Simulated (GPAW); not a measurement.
## Near-edge structure at the B K edge of Sc on a Y site in YB2Ir3

What would an atomic-resolution core-loss or X-ray measurement see at and around this defect? System: Sc on a Y site in YB2Ir3.

Main program and level: GPAW 26.7.0; X-ray absorption from dipole matrix elements to empty bands, plane-wave PAW PBE, without spin-orbit coupling.

### Step 1. Set-up

The cell holds 18 atoms: 9 Ir, 1 Sc, 2 Y and 6 B. Its edges and angles: a = 6.284 Å, b = 6.284 Å, c = 6.284 Å, α = 97.1°, β = 97.1°, γ = 97.1°. It derives from YB2Ir3. Sc on a Y site, neutral, in a 18-site supercell of YB2Ir3.

### Step 2. Relaxation

The cell was built by hand, so its atoms are relaxed first: near-edge features follow bond lengths closely.

relax.py reads:

```python
import numpy as np
from ase import Atoms
from ase.parallel import parprint, paropen
from gpaw import GPAW, PW, FermiDirac, Mixer, MixerDif, setup_paths
from ase.optimize import BFGS

atoms = Atoms('Ir9ScY2B6',
    cell=[[5.43689306, 0, 3.15025615],
     [-2.71844653, 4.70848751, 3.15025615],
     [-2.71844653, -4.70848751, 3.15025615]],
    scaled_positions=[[0.3361412, 0.3332494, 0.8391866],
     [0.6721016, 0.659773, 0.1665996],
     [0.0049227, 0.0063036, 0.4994254],
     [0.9955982, 0.4958688, 0.9993287],
     [0.3278805, 0.8264642, 0.3288289],
     [0.6692982, 0.1651284, 0.6640055],
     [0.4997411, 0.9993303, 0.9980455],
     [0.8333361, 0.3369211, 0.3308355],
     [0.1695716, 0.6688655, 0.6657766],
     [0.9990071, 0.0025705, 0.9994063],
     [0.3298944, 0.3306945, 0.3328227],
     [0.6722675, 0.666249, 0.6684112],
     [0.9957547, 0.337245, 0.6659031],
     [0.3314073, 0.6679799, 0.0052223],
     [0.6654849, 0.9999605, 0.3353966],
     [0.336748, 0.997799, 0.6699671],
     [0.6622067, 0.3345701, 0.994187],
     [0.0004647, 0.6640871, 0.335078]],
    pbc=True)
atoms.calc = GPAW(legacy_gpaw=True, mode=PW(400, force_complex_dtype=True), xc='PBE', setups={},
    kpts={'size': (3, 3, 3), 'gamma': True}, occupations=FermiDirac(0.08),
    charge=0, mixer=Mixer(0.1, 5, 50), maxiter=150,
    convergence={'density': 0.0001, 'eigenstates': 1e-6}, txt='relax.txt')
steps = []
opt = BFGS(atoms, logfile='-')
opt.attach(lambda: steps.append([atoms.get_potential_energy(), float(np.linalg.norm(atoms.get_forces(), axis=1).max())]))
done = opt.run(fmax=0.06, steps=35)
out = dict(done=bool(done), steps=steps, frac=atoms.get_scaled_positions().tolist())
import json
with paropen('out.json', 'w') as f:
    json.dump(out, f)
```

Command:

```sh
$ OMP_NUM_THREADS=1 mpirun -n 4 gpaw python relax.py
```

Numbers of over 12 decimals in the logs are rounded to 6 here.

What it wrote:

```text
Input parameters:
  convergence: {density: 0.0001,
                eigenstates: 1e-06}
  kpts: {gamma: True,
         size: (3, 3, 3)}
  maxiter: 150
  mixer: {backend: pulay,
          beta: 0.1,
          method: separate,
          nmaxold: 5,
          weight: 50}
  mode: {ecut: 400.0,
         force_complex_dtype: True,
         name: pw}
  occupations: {fixmagmom: False,
                name: fermi-dirac,
[...]
Forces in eV/Ang:
[...]
16 B     0.00773    0.02816    0.03456
 17 B     0.00278   -0.03717   -0.00620
Step     Time          Energy          fmax
BFGS:    0 02:06:14     -149.945861        1.713514
BFGS:    1 02:07:00     -150.026817        0.876125
BFGS:    2 02:07:45     -150.074529        0.287635
BFGS:    3 02:08:22     -150.084834        0.262061
[...]
BFGS:    9 02:11:26     -150.106847        0.077920
BFGS:   10 02:11:50     -150.107537        0.054154
[key lines of the parts left out:]
Converged after 5 iterations.
Dipole moment: (0.184225, 0.266419, 0.018507) |e|*Ang
Free energy:   -150.107537
Fermi level: 11.87312
```

Run time: 7.1 min. Hardware: 4 MPI ranks of Arm Neoverse V1, shared host; peak memory 0.38 GiB; 28 min of CPU time.

In 10 steps the energy fell by 159 meV (energies extrapolated to zero smearing) and the largest force to 0.054 eV/Å. Atom 1 (Ir; the text counts from 1, the script from 0) is among those that moved most, by 0.07 Å.

### Step 3. Ground state of the crystal

A plain self-consistent run shows whether there is a gap, which decides the set-up of the core-hole run.

scf.py reads:

```python
import numpy as np
from ase import Atoms
from ase.parallel import parprint, paropen
from gpaw import GPAW, PW, FermiDirac, Mixer, MixerDif, setup_paths
from gpaw.test import gen
setup_paths.insert(0, '.')
gen('Sc', name='nch1s', xcname='PBE', corehole=(1, 0, 0), write_xml=True)
from gpaw.mpi import world
world.barrier()

atoms = Atoms('Ir9ScY2B6',
    cell=[[5.43689306, 0, 3.15025615],
     [-2.71844653, 4.70848751, 3.15025615],
     [-2.71844653, -4.70848751, 3.15025615]],
    scaled_positions=[[0.3288217, 0.3284771, 0.8301678],
     [0.6714152, 0.6696298, 0.1685267],
     [0.0007589, 0.0000772, 0.5006787],
     [0.0002793, 0.4983414, 0.9997167],
     [0.3294104, 0.8300965, 0.3293358],
     [0.672009, 0.168676, 0.6707956],
     [0.5001205, 0.9988871, 0.99989],
     [0.8305042, 0.3267194, 0.3270854],
     [0.1705628, 0.6725063, 0.6729458],
     [0.9983452, 0.0009779, 0.0001914],
     [0.3304723, 0.3302926, 0.330129],
     [0.6711053, 0.6685645, 0.6685446],
     [0.9998672, 0.3364401, 0.66383],
     [0.3339632, 0.6650209, 0.0015509],
     [0.6657312, 0.9986194, 0.3347893],
     [0.3349323, 0.0009518, 0.6654003],
     [0.6637451, 0.3338605, 0.9993158],
     [0.9999333, 0.6648644, 0.3352901]],
    pbc=True)
atoms.calc = calc = GPAW(legacy_gpaw=True, mode=PW(400, force_complex_dtype=True), xc='PBE', setups={9: 'nch1s'},
    kpts={'size': (3, 3, 3), 'gamma': True}, occupations=FermiDirac(0.05),
    charge=0, mixer=Mixer(0.1, 5, 50), maxiter=150,
    convergence={'density': 0.0001, 'eigenstates': 1e-6}, txt='scf.txt')
energy = atoms.get_potential_energy() + calc.get_reference_energy()
ef = calc.get_fermi_level()
out = dict(energy=energy, fermi=ef, forces=atoms.get_forces().tolist())
parprint(f'all-electron energy {energy:.4f} eV, Fermi level {ef:.4f} eV')
ev = np.array([[calc.get_eigenvalues(k, s) for k in range(len(calc.get_ibz_k_points()))] for s in range(calc.get_number_of_spins())])
out['homo'], out['lumo'], out['counts'] = ev[ev < ef].max(), ev[ev > ef].min(), sorted(set((ev < ef).sum((0, 2)).tolist()))
out['filled'] = (ev[:, 0] < ef).sum(1).tolist()
import json
with paropen('out.json', 'w') as f:
    json.dump(out, f)
```

Command:

```sh
$ OMP_NUM_THREADS=1 mpirun -n 4 gpaw python scf.py
```

What it wrote:

```text
Input parameters:
  convergence: {density: 0.0001,
                eigenstates: 1e-06}
  kpts: {gamma: True,
         size: (3, 3, 3)}
  maxiter: 150
  mixer: {backend: pulay,
          beta: 0.1,
          method: separate,
          nmaxold: 5,
          weight: 50}
  mode: {ecut: 400.0,
         force_complex_dtype: True,
         name: pw}
  occupations: {fixmagmom: False,
                name: fermi-dirac,
                width: 0.05}
  setups: {9: nch1s}
  xc: PBE

Initialize ...

[... PAW data sets ...]

Reference energy: -4569352.232844  # eV

Spin-paired calculation

[... convergence settings ...]
Symmetries present (total): 1
  [... symmetry matrices ...]

27 k-points: 3 x 3 x 3 Monkhorst-Pack grid
14 k-points in the irreducible part of the Brillouin zone
       k-points in crystal coordinates                weights
   0:     0.00000000    0.00000000    0.00000000          1/27
   1:     0.00000000    0.00000000    0.33333333          2/27
   2:     0.00000000    0.33333333   -0.33333333          2/27
   3:     0.00000000    0.33333333    0.00000000          2/27
   4:     0.00000000    0.33333333    0.33333333          2/27
   5:     0.33333333   -0.33333333   -0.33333333          2/27
   6:     0.33333333   -0.33333333    0.00000000          2/27
   7:     0.33333333   -0.33333333    0.33333333          2/27
   8:     0.33333333    0.00000000   -0.33333333          2/27
   9:     0.33333333    0.00000000    0.00000000          2/27
          ...
  13:     0.33333333    0.33333333    0.33333333          2/27

Wave functions: Plane wave expansion
  Cutoff energy: 400.000 eV
  Number of coefficients (min, max): 4378, 4417
  Pulay-stress correction: 0.000000 eV/Ang^3 (de/decut=0.000000)
  Using FFTW library
  Wavefunction extrapolation:
    Improved wavefunction reuse through dual PAW basis

Occupation numbers: Fermi-Dirac:
  width: 0.0500  # eV

Eigensolver
   Davidson(niter=2)

Densities:
  Coarse grid: 30*30*30 grid
  Fine grid: 60*60*60 grid
  Total Charge: 0.000000

Density mixing:
  Method: separate
  Backend: pulay
  Linear mixing parameter: 0.1
  old densities: 5
  Width of damping distribution: 1.1
  Damping of long wavelength oscillations: 50

[... Hamiltonian set-up ...]
Number of atoms: 18
Number of atomic orbitals: 171
Number of bands in calculation: 116
Number of valence electrons: 186
Bands to converge: occupied

... initialized

Initializing position-dependent things.

Density initialized from atomic densities
Creating initial wave functions:
  116 bands from LCAO basis set

            Ir       B
                   Y      B
                 Ir     IB
            Ir   B
                     B    Ir
        Ir    Ir     Ir         Sc
                   Y
                 B

              Ir

Atomic positions and initial magnetic moments

Positions:
   0 Ir    -1.361946   -2.362204    4.685901    ( 0.0000,  0.0000,  0.0000)
   1 Ir     1.371929    2.359438    4.755538    ( 0.0000,  0.0000,  0.0000)
   2 Ir    -1.357152   -2.357076    1.579900    ( 0.0000,  0.0000,  0.0000)
   3 Ir    -4.070872   -2.360719    4.720147    ( 0.0000,  0.0000,  0.0000)
   4 Ir    -1.360886    2.357826    4.690236    ( 0.0000,  0.0000,  0.0000)
   5 Ir     1.371582   -2.364224    4.761551    ( 0.0000,  0.0000,  0.0000)
   6 Ir    -2.714467   -0.004722    7.872168    ( 0.0000,  0.0000,  0.0000)
[...]
15 B      0.009549   -3.128547    3.154302    ( 0.0000,  0.0000,  0.0000)
  16 B     -0.015457   -3.133288    6.290814    ( 0.0000,  0.0000,  0.0000)
  17 B      2.717664    1.551796    6.300789    ( 0.0000,  0.0000,  0.0000)

Unit cell:
           periodic     x           y           z      points  spacing
  1. axis:    yes    5.436893    0.000000    3.150256    30     0.2058
  2. axis:    yes   -2.718447    4.708488    3.150256    30     0.2058
  3. axis:    yes   -2.718447   -4.708488    3.150256    30     0.2058

  Lengths:   6.283623   6.283623   6.283623
  Angles:   97.064201  97.064201  97.064201

Effective grid spacing dv^(1/3) = 0.2077

iter:   1  -152.145709
iter:   2  -151.101763   -1.05  -1.36
iter:   3  -149.848911   -0.92  -1.44
iter:   4  -149.768900   -2.07  -1.75
iter:   5  -149.791238c  -2.72  -1.75
iter:   6  -150.265424   -1.50  -1.77
iter:   7  -150.038000   -1.94  -2.04
iter:   8  -150.050043   -2.63  -2.53
iter:   9  -150.027365c  -2.90  -2.47
iter:  10  -150.211279   -1.99  -2.60
iter:  11  -150.015976   -2.35  -2.18
iter:  12  -150.019570   -3.16  -3.30
iter:  13  -150.018751c  -4.37  -3.36
iter:  14  -150.018696c  -5.26  -3.63
iter:  15  -150.019085c  -4.61  -3.66
iter:  16  -150.018673c  -4.73  -3.57
iter:  17  -150.018660c  -6.09c -3.82
iter:  18  -150.018664c  -6.84c -4.14c

Converged after 18 iterations.

Dipole moment: (0.185290, 0.265670, 0.018608) |e|*Ang

Energy contributions relative to reference atoms: (reference = -4569352.232844)

Kinetic:        +98.708402
Potential:      -93.111427
External:        +0.000000
XC:            -153.072980
Entropy (-ST):   -0.076375
Local:           -2.504472
SIC:             +0.000000
--------------------------
Free energy:   -150.056852
Extrapolated:  -150.018664

Showing only first 2 kpts
 Kpt  Band  Eigenvalues  Occupancy
  0    91     11.42963    1.99984
  0    92     11.63880    1.98949
  0    93     12.32078    0.00045
  0    94     12.56344    0.00000

  1    91     11.36057    1.99996
  1    92     11.45525    1.99973
  1    93     11.98582    0.30966
  1    94     12.52226    0.00001

Fermi level: 11.90096

No gap
No difference between direct/indirect transitions

Forces in eV/Ang:
  0 Ir    0.00637   -0.01316   -0.00070
  1 Ir   -0.01302    0.01416    0.00762
  2 Ir    0.04154    0.01151    0.00160
  3 Ir   -0.05609   -0.00961   -0.00714
  4 Ir   -0.02397   -0.00890    0.01407
  5 Ir   -0.02167   -0.02444   -0.00147
  6 Ir    0.01928    0.01956   -0.00747
[...]
15 B     0.03278    0.00435   -0.00420
 16 B     0.01270    0.02711    0.03466
 17 B     0.00199   -0.03738   -0.00396
Scalar-relativistic atomic PBE calculation for Sc (Scandium, Z=21)
Core hole in 1s state (1s occupation: 2.0)
600 radial gridpoints.
|------------------------------------------------|
|------------------------------------------------|
[... the atom generator's iteration count ...]

Energy contributions:
-------------------------
Kinetic:     +769.667441
XC:           -38.871080
Potential:  -1494.773747
-------------------------
Total:       -763.977386

state      eigenvalue         ekin         rmax
-----------------------------------------------
1s^2.0 :  -161.561007   214.407363        0.048
2s^2.0 :   -17.428782    36.525079        0.284
2p^6.0 :   -14.268548    35.350547        0.232
3s^2.0 :    -2.022359     7.296567        0.927
3p^6.0 :    -1.235712     6.124888        0.968
3d^1.0 :    -0.118795     2.881054        1.098
4s^2.0 :    -0.153710     0.737881        3.119
4p^0.0 :    -0.053926     0.403527        4.031
-----------------------------------------------
(units: Bohr and Hartree)

Generating PAW setup
Kinetic energy of the core from tauc = 717.534821
Cutoffs:
rc(s)=2.320
rc(p)=2.420
rc(d)=2.260
rc(vbar)=2.260
rc(comp)=2.320
rc(nct)=2.420

Kinetic energy of the core states: 713.968165
Charge: 0.0
Core electrons: 10.0
Valence electrons: 11.0
Pseudo-core charge: 0.000003
Shape function alpha=1.858
Pseudo-electron charge 5.340095
state    eigenvalue         norm
--------------------------------
3s(2) :    -2.022359     0.480014
4s(2) :    -0.153710     0.976041
3p(6) :    -1.235712     0.304297
4p(0) :    -0.053926     0.981965
3d(1) :    -0.118795     0.602199
*d    :     0.881205
--------------------------------

Diagonalizing with gridspacing h=0.050

state   all-electron     PAW
-------------------------------
3s:      -2.022359    -2.022822
3p:      -1.235712    -1.236634
3d:      -0.118795    -0.119348
*f:                    0.061508
-------------------------------
all-electron energy -4569502.2515 eV, Fermi level 11.9010 eV
```

Elapsed: 94 s, on 4 MPI ranks; peak memory 0.36 GiB.

The mesh shows no gap, so the system is treated as a metal and the core electron is put at the Fermi level (neutral cell).

### Step 4. Reference energy of the cell

The photon energy needs a difference of total energies, so the cell and mesh of the coming hole run are first run without a hole.

Edit scf.py of step 3 so:

```diff
@@ -34,3 +34,3 @@
 atoms.calc = calc = GPAW(legacy_gpaw=True, mode=PW(400, force_complex_dtype=True), xc='PBE', setups={9: 'nch1s'},
-    kpts={'size': (3, 3, 3), 'gamma': True}, occupations=FermiDirac(0.05),
+    kpts={'size': (3, 3, 3), 'gamma': True}, occupations=FermiDirac(0.1),
     charge=0, mixer=Mixer(0.1, 5, 50), maxiter=150,
```

What it wrote:

```text
Input parameters:
  convergence: {density: 0.0001,
                eigenstates: 1e-06}
  kpts: {gamma: True,
         size: (3, 3, 3)}
  maxiter: 150
  mixer: {backend: pulay,
          beta: 0.1,
          method: separate,
          nmaxold: 5,
          weight: 50}
  mode: {ecut: 400.0,
         force_complex_dtype: True,
         name: pw}
  occupations: {fixmagmom: False,
                name: fermi-dirac,
[...]
4s(2) :    -0.153710     0.976041
3p(6) :    -1.235712     0.304297
4p(0) :    -0.053926     0.981965
3d(1) :    -0.118795     0.602199
*d    :     0.881205
--------------------------------

Diagonalizing with gridspacing h=0.050

state   all-electron     PAW
-------------------------------
3s:      -2.022359    -2.022822
3p:      -1.235712    -1.236634
3d:      -0.118795    -0.119348
*f:                    0.061508
-------------------------------
all-electron energy -4569502.2710 eV, Fermi level 11.8579 eV
[key lines of the parts left out:]
Converged after 17 iterations.
Dipole moment: (0.185291, 0.265646, 0.018631) |e|*Ang
Free energy:   -150.147276
Fermi level: 11.85788
```

The job ended after 91 s (4 MPI ranks; peak memory 0.35 GiB).

Reference energy: -4569502.271 eV with the cores included.

### Step 5. Spectrum with XCH, Sc atom 10

The holes are 6.3 Å apart. In GPAW the data set carries the hole's charge, so charge=0 means a charged cell and charge=-1 a neutral one. The excited electron is kept in the cell, where it fills the lowest empty states and screens the hole. After the field has converged, empty bands are computed with the density fixed and the dipole matrix elements are summed.

The absorber has 5 Ir at 3.09 to 3.11 Å, 2 Y at 3.12 Å, 4 Ir at 3.12 to 3.14 Å, 2 B at 3.14 Å, 3 Ir at 3.14 to 3.15 Å and 4 B at 3.16 Å (20-fold; the defect atom itself).

xas.py reads:

```python
import numpy as np
from ase import Atoms
from ase.parallel import parprint, paropen
from gpaw import GPAW, PW, FermiDirac, Mixer, MixerDif, setup_paths
from gpaw.test import gen
setup_paths.insert(0, '.')
gen('Sc', name='fch1s', xcname='PBE', corehole=(1, 0, 1), write_xml=True)
from gpaw.mpi import world
world.barrier()

atoms = Atoms('Ir9ScY2B6',
    cell=[[5.43689306, 0, 3.15025615],
     [-2.71844653, 4.70848751, 3.15025615],
     [-2.71844653, -4.70848751, 3.15025615]],
    scaled_positions=[[0.3288217, 0.3284771, 0.8301678],
     [0.6714152, 0.6696298, 0.1685267],
     [0.0007589, 0.0000772, 0.5006787],
     [0.0002793, 0.4983414, 0.9997167],
     [0.3294104, 0.8300965, 0.3293358],
     [0.672009, 0.168676, 0.6707956],
     [0.5001205, 0.9988871, 0.99989],
     [0.8305042, 0.3267194, 0.3270854],
     [0.1705628, 0.6725063, 0.6729458],
     [0.9983452, 0.0009779, 0.0001914],
     [0.3304723, 0.3302926, 0.330129],
     [0.6711053, 0.6685645, 0.6685446],
     [0.9998672, 0.3364401, 0.66383],
     [0.3339632, 0.6650209, 0.0015509],
     [0.6657312, 0.9986194, 0.3347893],
     [0.3349323, 0.0009518, 0.6654003],
     [0.6637451, 0.3338605, 0.9993158],
     [0.9999333, 0.6648644, 0.3352901]],
    pbc=True)
atoms.calc = calc = GPAW(legacy_gpaw=True, mode=PW(400, force_complex_dtype=True), xc='PBE', setups={9: 'fch1s'},
    kpts={'size': (3, 3, 3), 'gamma': True}, occupations=FermiDirac(0.1),
    charge=-1, mixer=Mixer(0.1, 5, 50), maxiter=150,
    convergence={'density': 0.0001, 'eigenstates': 1e-6}, txt='scf.txt')
energy = atoms.get_potential_energy() + calc.get_reference_energy()
ef = calc.get_fermi_level()
out = dict(energy=energy, fermi=ef, forces=atoms.get_forces().tolist())
parprint(f'all-electron energy {energy:.4f} eV, Fermi level {ef:.4f} eV')
ev = np.array([[calc.get_eigenvalues(k, s) for k in range(len(calc.get_ibz_k_points()))] for s in range(calc.get_number_of_spins())])
out['homo'], out['lumo'], out['counts'] = ev[ev < ef].max(), ev[ev > ef].min(), sorted(set((ev < ef).sum((0, 2)).tolist()))
out['filled'] = (ev[:, 0] < ef).sum(1).tolist()

from ase.units import Ha
from gpaw.xas import dipole_matrix_elements
nb = int(calc.get_number_of_electrons() / 2) + 174
top, nb = nb, nb + 8 + nb // 12
nscf = calc.fixed_density(kpts={'size': (4, 4, 4), 'gamma': True}, nbands=nb,
    convergence={'bands': top, 'eigenstates': 5e-3}, maxiter=60, txt='nscf.txt')
cell = atoms.cell.array
ops = [cell.T @ U.T @ np.linalg.inv(cell.T) for U in nscf.wfs.kd.symmetry.op_scc]
E = np.arange(-6, 28, 0.1)
fwhm = np.interp(E, [4, 25], [0.9, 3.5])
Y, X, zero, highest = 0, 0, 1e9, 1e9
for spin in range(nscf.get_number_of_spins()):
    wfs = nscf.wfs
    mine = wfs.bd.get_slice()  # this rank's bands
    A = dipole_matrix_elements(wfs.setups[9])
    eps = np.zeros((wfs.kd.nibzkpts, nb))
    d = np.zeros((3, A.shape[1], wfs.kd.nibzkpts, nb), complex)
    for kpt in wfs.kpt_u:
        if kpt.s == spin and 9 in kpt.P_ani:
            eps[kpt.k, mine] = kpt.eps_n * Ha
            d[:, :, kpt.k, mine] = (kpt.weight * wfs.nspins / 2) ** 0.5 * np.inner(A, kpt.P_ani[9])
    world.sum(eps)
    world.sum(d)
    T = np.einsum('amkn,bmkn->abkn', d, d.conj()).real
    T = sum(np.einsum('ai,ijkn,bj->abkn', R, T, R) for R in ops) / len(ops)
    empty = eps > ef
    zero, highest = min(zero, eps[empty].min()), min(highest, eps[:, top - 1].min())
    lines = [(eps, T, empty)] if spin == 0 else lines + [(eps, T, empty)]
for eps, T, empty in lines:
    f = np.einsum('aakn->akn', T).reshape(3, -1)
    x = eps.ravel() - zero
    w = np.interp(x, E, fwhm) / 2.35482
    g = np.exp(-0.5 * ((E[:, None] - x) / w) ** 2) / (w * (2 * np.pi) ** 0.5)
    Y = Y + (f * empty.ravel()) @ g.T
    X = X + (f * ~empty.ravel()) @ g.T
out.update(E=E.round(2).tolist(), xas=Y.tolist(), xes=X.tolist(), zero=zero, valid=highest - zero, nk=len(eps), nb=nb)
for i in range(0, len(E), 10):
    parprint(f'{E[i]:7.2f}', *(f'{v:10.3e}' for v in Y[:, i]))
import json
with paropen('out.json', 'w') as f:
    json.dump(out, f)
```

Command:

```sh
$ OMP_NUM_THREADS=1 mpirun -n 4 gpaw python xas.py
```

What it wrote:

```text
Input parameters:
  charge: -1
  convergence: {density: 0.0001,
                eigenstates: 1e-06}
  kpts: {gamma: True,
         size: (3, 3, 3)}
  maxiter: 150
  mixer: {backend: pulay,
          beta: 0.1,
          method: separate,
          nmaxold: 5,
          weight: 50}
  mode: {ecut: 400.0,
         force_complex_dtype: True,
         name: pw}
  occupations: {fixmagmom: False,
[...]
3. axis:    yes   -2.718447   -4.708488    3.150256    30     0.2058

  Lengths:   6.283623   6.283623   6.283623
  Angles:   97.064201  97.064201  97.064201

Effective grid spacing dv^(1/3) = 0.2077

iter:   1  -158.941260   +2.86       c
iter:   2  -158.918942   +1.18       c
iter:   3  -158.921389c  +0.33       c
iter:   4  -158.922291c  -0.34       c
iter:   5  -158.922725c  -0.87       c
iter:   6  -158.922965c  -1.30       c

Errorcode: 42
[key lines of the parts left out:]
Converged after 23 iterations.
Dipole moment: (0.175265, 0.269270, 0.017652) |e|*Ang
Free energy:   -161.082865
Fermi level: 11.75931
```

Elapsed: 7.1 min, on 4 MPI ranks; peak memory 0.69 GiB.

The run ended with an error.

The program stopped, so this step gives no result.

(Part 1 of 3 ends here.)

[Banner, clock and machine lines of the logs are left out without a mark of their own.]

[Logs are printed without paths, hosts, clocks, repeated set-up lines and the standing remarks that a program may print on its own settings, such as how far it seeks lower states.]

[Hosts, paths, dates, database ids (printed as entryN), source tags and the programs' standing remarks are cut or masked in the printed files.]

[Lists of maxima count a maximum above −3 eV only where it reaches 4 % of the highest in the window and stands out from its surroundings by 2 % of it (1.5 % where it reaches 55 %); shoulders and weaker maxima are passed over, and of the rest the first, up to two pre-edge ones and the few strongest are named.]
